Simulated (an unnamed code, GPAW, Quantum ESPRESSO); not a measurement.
# Bilayer GaSe: surface electronic structure, part 3 of 7

How far below the vacuum do the levels of bilayer GaSe lie, and where along the normal do they sit?

What experiments report for this system:
- Band energy, valence band maximum against Fermi level, 3 tetralayers: -1.3 eV (ARPES, 60 eV photons; MBE grown on bilayer graphene; 300 K; relative to Fermi level, so depends on doping and band alignment with the graphene substrate). “Tunable Quasiparticle Band Gap in Few Layer GaSe/graphene Van der Waals Heterostructures”, 2017, arxiv:1707.01288.

unnamed code, Quantum ESPRESSO 7.5 and GPAW 26.7.0; DFT, LDA, plane-wave PAW, default files, scalar-relativistic (the session's first sound run).

So far, gap on the k-mesh (eV): step 2 (the crystal that the slab is cut from) 1.11.

## (4) Bands by layer (continued)

A(k,E), middle over k along the path and E. Zero: valence-band maximum.

Values in eV⁻¹, 12 rows by 16 columns, each cell a mean:
```
0.52 0.27 0.21 0.37 0.71 0.69 0.92 0.86 1.15 1.06 1.15 0.84 0.75 1.09 0.76 0.53
0.36 0.51 0.73 0.96 1.20 1.06 0.18 0.56 0.59 0.21 0.15 0.56 0.74 0.54 0.25 0.32
0.43 0.57 0.54 0.40 0.36 0.75 1.13 0.95 0.79 1.01 0.88 0.53 0.42 0.66 0.78 0.44
0.32 0.13 0.03 0.03 0.03 0.09 0.37 0.22 0.04 0.10 0.39 0.70 0.78 0.47 0.16 0.32
0.02 0.02 0.02 0.03 0.07 0.17 0.14 0.17 0.11 0.05 0.03 0.04 0.04 0.03 0.02 0.02
0.02 0.03 0.15 0.59 0.65 0.89 1.74 1.27 0.71 0.61 0.24 0.05 0.04 0.03 0.03 0.02
0.46 0.73 0.68 0.29 1.33 2.30 2.16 2.37 1.80 1.35 1.07 0.81 0.61 0.56 0.56 0.46
0.99 0.54 0.72 1.64 1.09 0.63 0.07 0.23 0.98 0.85 1.35 1.90 2.10 1.54 0.78 1.00
0.42 1.05 1.41 0.73 0.78 0.33 0.29 0.31 0.52 0.73 0.38 0.30 0.46 0.98 1.13 0.42
1.40 1.03 0.57 0.83 0.69 0.40 0.35 0.37 0.54 0.90 0.60 0.40 0.24 0.27 0.83 1.39
0.12 0.13 0.63 0.41 0.04 0.03 0.03 0.03 0.03 0.17 0.66 0.13 0.04 0.04 0.06 0.12
0.71 0.69 0.42 0.40 0.32 0.19 0.14 0.16 0.26 0.37 0.39 0.67 0.72 0.70 0.71 0.71
```
Columns: k along the path (Å⁻¹) from 0 to 2.70; rows upwards: E (eV) from -6.94 to 4.99.

Peaks of A(k,E) at the labelled points: for each region the eleven nearest the zero at most, each over 6 % of that point's highest, and the highest may be left out; weight and spread sum the levels within three half widths or 0.3 eV, so near peaks share levels. Peaks of the spectral function, the first 40 of 98 rows:

```tsv
point	weight on	E (eV)	A (1/eV)	weight near the peak	rms spread of levels (eV)
K	total	-4.3	8.216	2	0.002
K	total	-2.96	4.988	2	0.081
K	total	-2.8	5.042	2	0.081
K	total	-2.32	5.846	3	0.113
K	total	-2.22	6.281	3	0.113
K	total	-2.06	5.663	4	0.195
K	total	-1.82	4.631	2	0.124
K	total	1.76	4.56	2	0.099
K	total	1.94	4.616	2	0.099
K	total	3.02	7.863	2	0.013
K	total	4.08	4.441	2	0.125
K	top	-4.74	1.229	0.289	0.002
K	top	-4.3	2.87	0.711	0
K	top	-2.96	0.941	0.221	0.021
K	top	-2.32	2.854	1.05	0.063
K	top	-2.22	2.706	1.05	0.063
K	top	-1.82	1.027	0.229	0.027
K	top	1.94	2	0.528	0.048
K	top	3.04	1.85	0.467	0.006
K	top	4.08	0.636	0.568	0.098
K	top	4.32	1.9	0.568	0.098
K	top	4.88	0.455	0.082	0
K	middle	-4.3	2.516	0.6	0.002
K	middle	-2.96	2.069	0.778	0.081
K	middle	-2.82	1.762	0.778	0.081
K	middle	-2.2	1.475	0.694	0.104
K	middle	-2.06	1.82	1.067	0.184
K	middle	-1.82	1.672	0.726	0.124
K	middle	1.76	1.026	0.416	0.099
K	middle	1.94	0.888	0.416	0.099
K	middle	3.02	2.239	0.571	0.013
K	middle	4.08	0.932	0.408	0.125
K	middle	4.32	0.917	0.408	0.125
Γ	total	-6.76	4.097	1	0
Γ	total	-4.54	4.032	1	0
Γ	total	-3.64	4.029	1	0
Γ	total	-1.14	14.2	7	0.112
Γ	total	-0.9	17.22	9	0.133
Γ	total	-0.08	4.305	1	0
Γ	total	1.62	4.13	1	0
```

The DOS has structure finer than the step of the table below, so its rows give means over 1 eV, whole bins alone (the curve runs from -17.1 to 5.14 eV). Peaks (eV: height): total -14.8: 75.6; Se 4p -4.1: 3.10, -3.0: 4.59, -2.3: 6.41, 2.9: 2.20; Ga 4p -2.3: 1.81, 2.2: 2.15, 4.3: 3.99, 4.9: 5.01; Se 4s -15.1: 2.61, -12.5: 5.48; Ga 4s -7.4: 2.77, -6.8: 2.01, -4.5: 0.694, 2.9: 2.27.

DOS against E, zero at the valence-band maximum; means over each step; values in states/eV/cell:

```tsv
E (eV)	total	Se 4p	Ga 4p	Se 4s	Ga 4s	Ga 3d
-16	0.00187	7.0e-6	2.4e-5	1.9e-4	4.5e-6	0.00164
-15	38.1	0.122	0.188	0.836	0.0790	36.9
-14	3.46	0.0344	0.227	0.873	0.241	2.09
-13	4.81	0.0720	0.770	3.04	0.296	0.623
-12	1.60	0.00782	0.228	1.13	0.0288	0.208
-11	0	0	0	0	0	0
-10	0	0	0	0	0	0
-9	0	0	0	0	0	0
-8	0.378	0.136	0.0186	0.00667	0.212	0.00182
-7	4.04	1.22	0.526	0.328	1.92	0.0192
-6	2.03	0.997	0.272	0.0904	0.644	0.00773
-5	1.29	0.698	0.172	0.113	0.291	0.00675
-4	4.32	2.59	1.23	0.149	0.303	0.0197
-3	5.16	3.65	1.21	0.0833	0.155	0.0287
-2	7.19	5.16	1.60	0.113	0.224	0.0401
-1	3.11	2.15	0.705	0.0363	0.148	0.0169
0	0.485	0.334	0.0957	0.0101	0.0319	0.00232
1	0.0593	0.0158	0.0210	0.00534	0.0127	1.9e-4
2	3.35	1.07	1.27	0.179	0.570	0.0118
3	4.48	1.47	1.11	0.193	1.40	0.00755
4	4.54	0.802	2.49	0.217	0.257	0.00721
```

Simulated valence spectra by photon energy, shown to 13 eV, since a deeper line would dwarf them at some energies; the 100 % can be that line's tail at the edge; this run's widths, added to any smearing of the DOS itself: Gaussian 0.15 eV, Lorentzian 0.1 eV plus 0.03 an eV of depth. The intensity by binding energy, zero at the valence-band maximum; values in % of the maximum within 13 eV:

```tsv
binding energy (eV)	21.2 eV	100 eV	150 eV	1486.7 eV	9251.7 eV
-1.0	0.766	0.875	0.945	1.03	0.406
-0.5	1.31	1.01	1.11	1.52	0.616
0.0	10.0	2.51	2.93	9.09	3.94
0.5	13.4	3.18	3.72	12.0	5.17
1.0	42.3	7.73	9.45	35.9	14.6
1.5	59.2	10.6	13.1	50.9	20.9
2.0	94.2	15.6	19.5	77.9	30.7
2.5	80.4	13.5	16.8	67.3	26.8
3.0	65.7	11.7	14.4	56.0	22.7
3.5	44.5	9.01	10.8	40.0	17.3
4.0	46.8	10.6	12.2	45.1	22.0
4.5	33.8	9.58	10.4	36.5	20.7
5.0	11.6	5.94	5.95	15.7	11.0
5.5	10.2	6.06	6.01	14.9	10.8
6.0	15.7	8.43	8.26	22.5	16.5
6.5	24.2	14.2	13.4	39.9	32.4
7.0	18.1	16.3	14.7	41.6	39.0
7.5	14.2	12.5	11.6	30.2	27.1
8.0	2.60	5.57	5.63	6.88	5.08
8.5	1.07	5.33	5.54	4.21	2.41
9.0	0.651	5.98	6.26	3.89	1.89
9.5	0.458	7.06	7.41	4.19	1.89
10.0	0.347	8.63	9.05	4.94	2.21
10.5	0.275	10.9	11.4	6.25	2.95
11.0	0.226	14.5	15.1	8.62	4.58
11.5	-	21.1	21.7	13.9	8.93
12.0	-	40.1	39.9	33.7	29.1
12.5	-	90.0	87.3	94.5	95.4
```

Maxima picked by a test of local sharpness, so broad peaks and shoulders can be missing; peaks within 0.45 eV of a curve's cut are left out. Valence peaks, by row:

```tsv
photon energy (eV)	binding energy (eV)	height (% of the maximum within 13 eV)	main shell	its share (%)
21.2	7.289	18.27	Se 4p	95.4
21.2	6.439	24.72	Se 4p	93.56
21.2	3.939	47.4	Se 4p	91.87
21.2	2.939	67.31	Se 4p	94.69
21.2	2.189	100	Se 4p	95.43
21.2	0.1394	12.03	Se 4p	95.28
100	14.79	1723	Ga 3d	99.59
100	6.789	17.05	Ga 4s	45.13
100	4.439	9.966	Se 4p	33.49
100	3.939	10.83	Se 4p	40.89
100	2.189	16.62	Se 4p	59.99
150	14.79	1839	Ga 3d	99.7
150	6.789	15.33	Ga 4s	36.9
150	3.939	12.44	Se 4p	50.77
150	2.189	20.74	Se 4p	67.8
1487	14.84	701.8	Ga 3d	97.18
1487	12.64	100	Se 4s	67.71
1487	6.789	44.37	Ga 4s	41.9
1487	3.939	45.51	Se 4p	70.66
1487	2.889	57.64	Se 4p	82.37
1487	2.189	82.13	Se 4p	84.74
1487	0.1394	10.86	Se 4p	77.89
9252	14.94	51.63	Se 4s	50.82
9252	12.59	100	Se 4s	95.22
9252	6.839	41.23	Ga 4s	58.93
9252	5.139	11.47	Ga 4s	42.8
9252	4.439	21.64	Se 4p	42.09
9252	3.939	22.24	Se 4p	48.99
9252	2.889	23.57	Se 4p	68.8
9252	2.189	32.22	Se 4p	72.82
```

From the valence-band maximum. Planar mean, electrostatic potential against z:

z (Å), planar mean, electrostatic potential (eV) and a bar from the least value:
```
        0       5.48 ##############################
        1       5.47 ##############################
        2       5.47 ##############################
        3       5.46 ##############################
        4       5.46 ##############################
        5       5.45 ##############################
        6       5.36 ##############################
        7       3.71 ##########################
        8      -3.53 #######
        9      -6.06 #
       10      -0.30 ###############
       11      -0.89 ##############
       12      -6.44 
       13      -3.37 ########
       14       3.66 #########################
       15      -0.94 ##############
       16      -5.97 #
       17      -4.09 ######
       18       2.33 ######################
       19      -4.25 ######
       20      -5.61 ##
       21      -0.47 ###############
       22       5.16 #############################
       23       5.48 ##############################
       24       5.49 ##############################
       25       5.49 ##############################
       26       5.48 ##############################
       27       5.48 ##############################
       28       5.48 ##############################
```

Shapes are the site's partial DOS without matrix elements, which overweights lines from ligand s bands. The intensity by emission energy less the core level's binding energy, zero at the valence-band maximum; read off at these points; 7 of 10 lines; values in % of the unpolarised maximum:

```tsv
emission energy less the core level's binding energy (eV)	Se K-beta valence	Se K-beta valence, E along x	Se K-beta valence, E along y	Se K-beta valence, E along z	Se L3-N1	Ga K-beta valence	Ga K-beta valence, E along x
-17.0	1.84	1.83	1.83	1.85	6.87	5.15	5.22
-16.0	2.50	2.49	2.49	2.52	16.0	9.12	9.34
-15.0	3.37	3.40	3.40	3.30	36.5	16.3	16.6
-14.0	3.85	3.99	3.99	3.57	57.3	25.6	26.1
-13.0	4.19	4.41	4.41	3.74	96.9	34.5	38.3
-12.0	4.54	4.80	4.80	4.02	62.3	25.7	29.7
-11.0	5.44	5.80	5.80	4.72	19.3	14.0	15.1
-10.0	7.41	8.05	8.05	6.11	8.80	10.5	9.88
-9.0	11.4	12.8	12.8	8.70	5.73	11.8	9.40
-8.0	19.8	22.8	22.8	13.8	6.26	18.8	12.6
-7.0	31.2	35.9	35.9	21.8	11.8	33.0	18.8
-6.0	39.1	43.4	43.4	30.6	8.88	38.3	25.6
-5.0	51.1	51.5	51.5	50.3	7.64	50.3	44.4
-4.0	73.3	69.8	69.8	80.3	7.71	80.6	77.8
-3.0	94.2	87.4	87.4	108	6.15	96.8	96.2
-2.5	99.7	91.4	91.4	116	6.01	99.9	97.1
-2.4	99.9	91.4	91.4	117	5.98	100.0	96.2
-2.3	99.8	91.1	91.1	117	5.93	99.7	94.9
-2.0	97.3	88.2	88.2	116	5.65	97.0	88.2
-1.0	70.1	60.7	60.7	88.8	3.25	66.7	50.5
0.0	38.7	31.3	31.3	53.5	1.64	32.8	22.9
1.0	20.3	16.6	16.6	27.7	0.875	15.7	11.7
```

Sums over each group's atoms; left-over states aren't shared out by site. Site centres, by row:

```tsv
group	element	shell	occupied states	centre of occupied part (eV)	centre up to the window's top (eV)
layer 1	Se	4s	1.699	-12.07	-10.5
layer 1	Se	4p	4.302	-3.188	-1.877
layer 2	Ga	4s	1.141	-6.875	-3.312
layer 2	Ga	4p	1.794	-5.161	-0.5468
layer 2	Ga	3d	9.987	-14.71	-14.7
layer 3	Ga	4s	1.147	-6.868	-3.366
layer 3	Ga	4p	1.825	-5.137	-0.5912
layer 3	Ga	3d	9.987	-14.73	-14.71
other layers	Se	4s	5.105	-12.1	-10.56
other layers	Se	4p	12.88	-3.322	-1.961
other layers	Ga	4s	2.287	-6.926	-3.364
other layers	Ga	4p	3.619	-5.207	-0.5168
other layers	Ga	3d	19.97	-14.78	-14.76
```

Shapes are the site's partial DOS without matrix elements, which overweights lines from ligand s bands. Emission peaks, by row:

```tsv
line	energy (eV)	height (%)
Se K-beta valence	-2.389	100
Se K-beta valence, E along x	-2.439	91.47
Se K-beta valence, E along y	-2.439	91.47
Se K-beta valence, E along z	-2.289	117.4
Se L3-N1	-12.79	100
Se L3-N1	-6.839	12.19
Ga K-beta valence	-12.94	34.56
Ga K-beta valence	-2.439	100
Ga K-beta valence, E along x	-12.79	38.93
Ga K-beta valence, E along x	-2.689	97.82
Ga K-beta valence, E along y	-12.79	38.93
Ga K-beta valence, E along y	-2.689	97.82
Ga K-beta valence, E along z	-13.34	27.65
Ga K-beta valence, E along z	-6.489	68.05
Ga K-beta valence, E along z	-1.789	116.3
Ga L3-N1	-13.39	18.81
Ga L3-N1	-6.989	100
```

The spectra weight each projected shell by its atomic cross section (Dirac–Hartree–Slater) and angular factor, for linear light with the analyser at 10° from the polarisation. Broadening, on top of any smearing of the DOS itself: a Gaussian of 0.15 eV and a Lorentzian of 0.1 eV plus 0.03 times the binding energy (full widths), Fermi edge at 77 K. Each atom is damped by exp[−depth/(λ cos θ)], θ = 0° from the normal, λ from the universal curve. Curves are cut 10 eV under the photon energy, above any shell that the free atom's threshold puts out of reach, or at the lower edge of the window: 11.2 eV at 21.2 eV, 17.1 eV at 100 eV, 17.1 eV at 150 eV, 17.1 eV at 1486.7 eV and 17.1 eV at 9251.7 eV. Dipole terms alone, which is rough above 3 keV; no background, satellites or final-state effects.

Share of each shell in the spectrum's area (%), by photon energy:

```tsv
shell	21.2 eV	100 eV	150 eV	1486.7 eV	9251.7 eV
Se 4s	0.0	2.8	2.0	11.9	54.1
Se 4p	94.3	1.3	1.8	16.8	18.5
Ga 4s	0.1	1.0	0.7	4.3	17.9
Ga 4p	5.6	0.2	0.3	2.1	1.9
Ga 3d	0.0	94.6	95.2	64.8	7.5
```

Cross sections used, in Mb an electron:

```tsv
shell	21.2 eV	100 eV	150 eV	1486.7 eV	9251.7 eV
Se 4s	-	0.065	0.040	0.0011	2.4e-5
Se 4p	2.0	0.027	0.021	6.9e-4	4.9e-6
Ga 4s	0.0091	0.038	0.022	5.8e-4	1.2e-5
Ga 4p	0.35	0.0097	0.0076	2.1e-4	1.3e-6
Ga 3d	-	0.81	0.57	0.0015	1.2e-6
```

Regions along c: top from 18.0 to 24.3 Å, middle from 11.9 to 16.6 Å.

States with weight above 0.08 nearest the zero at K of the zone, within the window kept, -7.2 to 5.1 eV (levels that the program groups as degenerate share a row):

```tsv
E (eV)	weight, total	weight, top	weight, middle
-2.96	1.00	0.22	0.44
-2.80	1.00	0.00	0.34
-2.33	1.00	0.56	0.11
-2.21	1.00	0.49	0.23
-2.06	1.00	0.00	0.35
-1.81	1.00	0.23	0.37
1.75	1.00	0.03	0.23
1.95	1.00	0.50	0.18
3.01	1.00	0.03	0.29
3.03	1.00	0.43	0.28
```

States with weight above 0.08 nearest the zero at Γ of the zone, within the window kept, -7.2 to 5.1 eV (levels that the program groups as degenerate share a row):

```tsv
E (eV)	weight, total	weight, top	weight, middle
-1.15	1.00	0.25	0.30
-1.13	2.00	0.05	1.63
-0.95	2.00	0.38	0.57
-0.88	2.00	0.88	0.30
-0.80	2.00	0.69	1.06
-0.08	1.00	0.28	0.32
1.62	1.00	0.27	0.37
2.30	1.00	0.29	0.23
2.66	1.00	0.03	0.66
2.72	1.00	0.38	0.38
```

States with weight above 0.08 nearest the zero at M of the zone, within the window kept, -7.2 to 5.1 eV (levels that the program groups as degenerate share a row):

```tsv
E (eV)	weight, total	weight, top	weight, middle
-2.41	1.00	0.28	0.24
-2.39	1.00	0.51	0.28
-2.27	1.00	0.46	0.14
-2.09	1.00	0.21	0.58
-1.94	1.00	0.06	0.23
-1.78	1.00	0.40	0.32
1.51	1.00	0.17	0.44
1.57	1.00	0.21	0.28
2.01	1.00	0.34	0.15
2.17	1.00	0.30	0.37
```

The largest force component on a free atom is 0.102 eV/Å. The relaxation held a dispersion term that this run leaves out, so the two needn't agree; the term doesn't enter the levels.

## (5) With spin–orbit coupling

This step: DFT, LDA, plane-wave PAW, default files, with spin-orbit coupling (unnamed code).

Spin–orbit coupling splits and shifts levels of heavy atoms, so the bands are solved again with spinors.

input.yaml reads:

```yaml
crystal:
  lattice:
    - [3.6708597928, 0.0, 0.0]
    - [-1.8354298964, 3.1790578343, 0.0]
    - [0.0, 0.0, 28.4495697896]
  atoms:
    - { symbol: Se, position: [0.6666666667, 0.3333333333, 0.7148648492] }
    - { symbol: Ga, position: [0.3333333333, 0.6666666667, 0.6738104866] }
    - { symbol: Ga, position: [0.3333333333, 0.6666666667, 0.5901122894] }
    - { symbol: Se, position: [0.6666666667, 0.3333333333, 0.549151051] }
    - { symbol: Se, position: [0.0, 0.0, 0.4509239974] }
    - { symbol: Ga, position: [0.6666666667, 0.3333333333, 0.4098378655] }
    - { symbol: Ga, position: [0.6666666667, 0.3333333333, 0.3261387649] }
    - { symbol: Se, position: [0.0, 0.0, 0.2850886342] }
kpoints:
  mp_grid: { grid: [12, 12, 1] }
  band_path:
    path:
      - [0.3333333333333, 0.3333333333333, 0.0]
      - [0.0, 0.0, 0.0]
      - [0.5, 0.0, 0.0]
      - [0.3333333333333, 0.3333333333333, 0.0]
    npoints: 20
scf:
  occupations: { method: fermi_dirac, width: 0.02 }
  n_extra_bands: 22
hamiltonian:
  xc: lda
  pseudopotentials: { kind: paw_fr }
output:
  forces: true
  write_potential: true
  volumetric_format: []
  fatbands: true
magnetization:
  noncollinear: true
  spin_orbit: true
```

On the command line:

```
$ dft run input.yaml --threads 4 --pin off --max-ram 14336MiB --backend cpu --events-out ev --progress --plain --runs-dir out
```

Numbers of over 12 decimals in the logs are rounded to 6 here.

The program printed:

```text
[...]
non-collinear run that drives no moment, with spin-orbit: no starting moment large enough to seed its density (crystal.atoms[].spin), no starting occupations that ask for one, no magnetisation constraint and no magnetic field, so the semilocal B_xc is pinned to zero
Crystal: 8 atoms, lattice volume = 332.003 Å³
Basis set: ecut = 420 eV, 6503 PW (Γ)
Bands: 138, of which v1, the nominal top of the filled ones, is band 116 counted from 1 (115 counted from 0)
Symmetry: 6 space group operations + 6 with time reversal
[...]
k-points: 19 of 144 (time reversal used)
Projection manifold: j_resolved (fully-relativistic pseudo-atomic orbitals)
[...]
SCF iter   1: F=—  HF=-36366.787507 eV  |F-HF|=—  |Δ(HF+E_count)|=         —  Δρ=2.51e-2  dr2=2.15e0  dr2_m=0.00e0 (ungated)  ethr=1.85e-3  |M|=0.00e0 ∫|m|=0.00e0 μB  |m|>n=0.0e0 m-floor=0.0e0 τ_xc=0.0e0  β_m=0.30  ⟨swp⟩=2.7  Hψ=16495  notcnv=0
[...]
spin=Noncollinear: Resta preconditioning applied to the charge; magnetization (m_x, m_y, m_z) channels mix plain (no charge-response kernel on spin).
SCF iter   2: F=—  HF=-36366.344289 eV  |F-HF|=—  |Δ(HF+E_count)|=   4.43e-1  Δρ=1.74e-2  dr2=9.60e-1  dr2_m=0.00e0 (ungated)  ethr=1.85e-3  |M|=0.00e0 ∫|m|=0.00e0 μB  |m|>n=0.0e0 m-floor=0.0e0 τ_xc=0.0e0  β_m=0.56  ⟨swp⟩=2.3  Hψ=3056  notcnv=0  defer=18
[...]
SCF iter  11: F=-36366.073782 eV  HF=-36366.073782 eV  |F-HF|=1.93e-8  |Δ(HF+E_count)|=   4.82e-8  Δρ=1.44e-6  dr2=2.16e-8  dr2_m=0.00e0 (ungated)  ethr=8.62e-11  |M|=0.00e0 ∫|m|=0.00e0 μB  |m|>n=0.0e0 m-floor=0.0e0 τ_xc=0.0e0  ⟨swp⟩=16.1  Hψ=21067  notcnv=0
SCF 1 converged in 11 iterations: F = -36366.073782 eV  dr2 = 2.16e-8
[...]
SCF converged after 11 iterations
Magnetization: |M| = 0.0000 μB,  M = (+0.0000, +0.0000, +0.0000) μB
Absolute magnetization: 0.0000 μB (∫|m|)
  site 0: m = (+0.0000, +0.0000, +0.0000) μB, |m| = 0.0000 μB  (R = 1.00 Å)
  site 1: m = (+0.0000, +0.0000, +0.0000) μB, |m| = 0.0000 μB  (R = 0.98 Å)
  site 2: m = (+0.0000, +0.0000, +0.0000) μB, |m| = 0.0000 μB  (R = 0.98 Å)
  site 3: m = (+0.0000, +0.0000, +0.0000) μB, |m| = 0.0000 μB  (R = 1.00 Å)
  site 4: m = (+0.0000, +0.0000, +0.0000) μB, |m| = 0.0000 μB  (R = 1.00 Å)
  site 5: m = (+0.0000, +0.0000, +0.0000) μB, |m| = 0.0000 μB  (R = 0.98 Å)
  site 6: m = (+0.0000, +0.0000, +0.0000) μB, |m| = 0.0000 μB  (R = 0.98 Å)
  site 7: m = (+0.0000, +0.0000, +0.0000) μB, |m| = 0.0000 μB  (R = 1.00 Å)
Free energy (F): -36366.073782 eV
[...]
Internal energy: -36366.073782 eV  (E = F + TS)
E sigma→0 (E₀):  -36366.073782 eV
Fermi energy:    2.513830 eV
[...]
--- Forces (eV/Å), atoms counted from 1 ---
  atom   1  Se     0.00000000     0.00000000     0.10237905
  atom   2  Ga     0.00000000    -0.00000000     0.05958592
  atom   3  Ga     0.00000000    -0.00000000     0.01502524
  atom   4  Se     0.00000000     0.00000000     0.01149999
  atom   5  Se     0.00000000     0.00000000    -0.01376991
  atom   6  Ga     0.00000000    -0.00000000    -0.01297593
  atom   7  Ga     0.00000000    -0.00000000    -0.05932553
  atom   8  Se    -0.00000000     0.00000000    -0.10246297
  max |Σ_I F_I| component: 4.42e-5 eV/Å
--- Band table (eV; the first three rows and the last of 19) ---
  k-point 0: bands = [... 112 lower, 1.0988, 1.0988, 1.6953, 1.6953, 3.3713, 3.3713, 4.0471, 4.0471, ... 18 higher]
  k-point 1: bands = [... 112 lower, 0.9598, 0.9638, 1.7626, 1.7676, 3.9397, 3.9466, 4.3989, 4.4115, ... 18 higher]
  k-point 2: bands = [... 112 lower, 0.9644, 0.9648, 1.6494, 1.6542, 4.4939, 4.5144, 4.5682, 4.5925, ... 18 higher]
  k-point 18: bands = [... 112 lower, -0.3216, -0.3030, -0.0727, -0.0443, 3.4793, 3.5026, 3.6705, 3.7099, ... 18 higher]
```

The job ended after 6.6 min (4 threads of Arm Neoverse V2, shared host; peak memory 4 GiB).

Numbers from this step:

```yaml
free_energy: -36366.0738 eV
fermi_energy: 2.514 eV
gap_on_the_k_mesh: 1.481 eV
gap_on_the_path: 1.479 eV
least_direct_gap_on_the_path: 1.676 eV
valence_top_on_path: 0.0015 eV
ionisation_potential_upper_face: 5.449 eV
ionisation_potential_lower_face: 5.449 eV
```

The electronic bands at the labelled points (eV, zero at the valence-band maximum; v1 is the highest filled band, c1 the lowest empty one):

```tsv
point	v4	v3	v2	v1	c1	c2	c3	c4
K	-2.09	-2.07	-1.84	-1.81	1.71	1.74	1.90	1.94
halfway	-0.88	-0.85	-0.65	-0.64	2.86	2.87	2.96	3.00
Γ	-0.67	-0.67	-0.07	-0.07	1.60	1.60	2.28	2.28
halfway	-0.87	-0.87	-0.51	-0.50	2.12	2.12	2.37	2.37
M	-1.94	-1.94	-1.77	-1.77	1.48	1.48	1.55	1.55
halfway	-1.92	-1.89	-1.76	-1.74	2.07	2.10	2.22	2.25
K	-2.09	-2.07	-1.84	-1.81	1.71	1.74	1.90	1.94
```

Of the projections kept (layer 1, layer 2, layer 3, remaining atoms, not projected), the largest for each band there; the rest of the weight can lie on other orbitals:

```tsv
point	v4	v3	v2	v1	c1	c2	c3	c4
K	remaining atoms 0.94	remaining atoms 0.97	remaining atoms 0.71	remaining atoms 0.74	remaining atoms 0.85	remaining atoms 0.84	layer 2 0.27	layer 2 0.26
Γ	remaining atoms 0.61	remaining atoms 0.61	remaining atoms 0.65	remaining atoms 0.65	remaining atoms 0.59	remaining atoms 0.59	remaining atoms 0.64	remaining atoms 0.64
M	remaining atoms 0.91	remaining atoms 0.91	remaining atoms 0.43	remaining atoms 0.43	remaining atoms 0.68	remaining atoms 0.68	remaining atoms 0.51	remaining atoms 0.51
K	remaining atoms 0.94	remaining atoms 0.97	remaining atoms 0.71	remaining atoms 0.74	remaining atoms 0.85	remaining atoms 0.84	layer 2 0.27	layer 2 0.26
```

The two runs compared:

```tsv
quantity	this run	base run	difference
ionisation potential, upper face (eV)	5.4494	5.475	-0.0256
gap on the k-mesh (eV)	1.4810	1.5066	-0.0256
```

The path shows an indirect gap of 1.48 eV (valence top between K and Γ, conduction bottom at M). The least direct gap is 1.68 eV.

(Part 3 of 7 ends here.)

[Logs are printed without paths, hosts, clocks, repeated set-up lines and the standing remarks that a program may print on its own settings, such as how far it seeks lower states.]

[Hosts, paths, dates, database ids (printed as entryN), source tags and the programs' standing remarks are cut or masked in the printed files.]

[Maps of the electrostatic potential energy from the unnamed code leave out the sawtooth potential of an applied field or a dipole correction, so their vacuum need not be flat; work functions include it.]
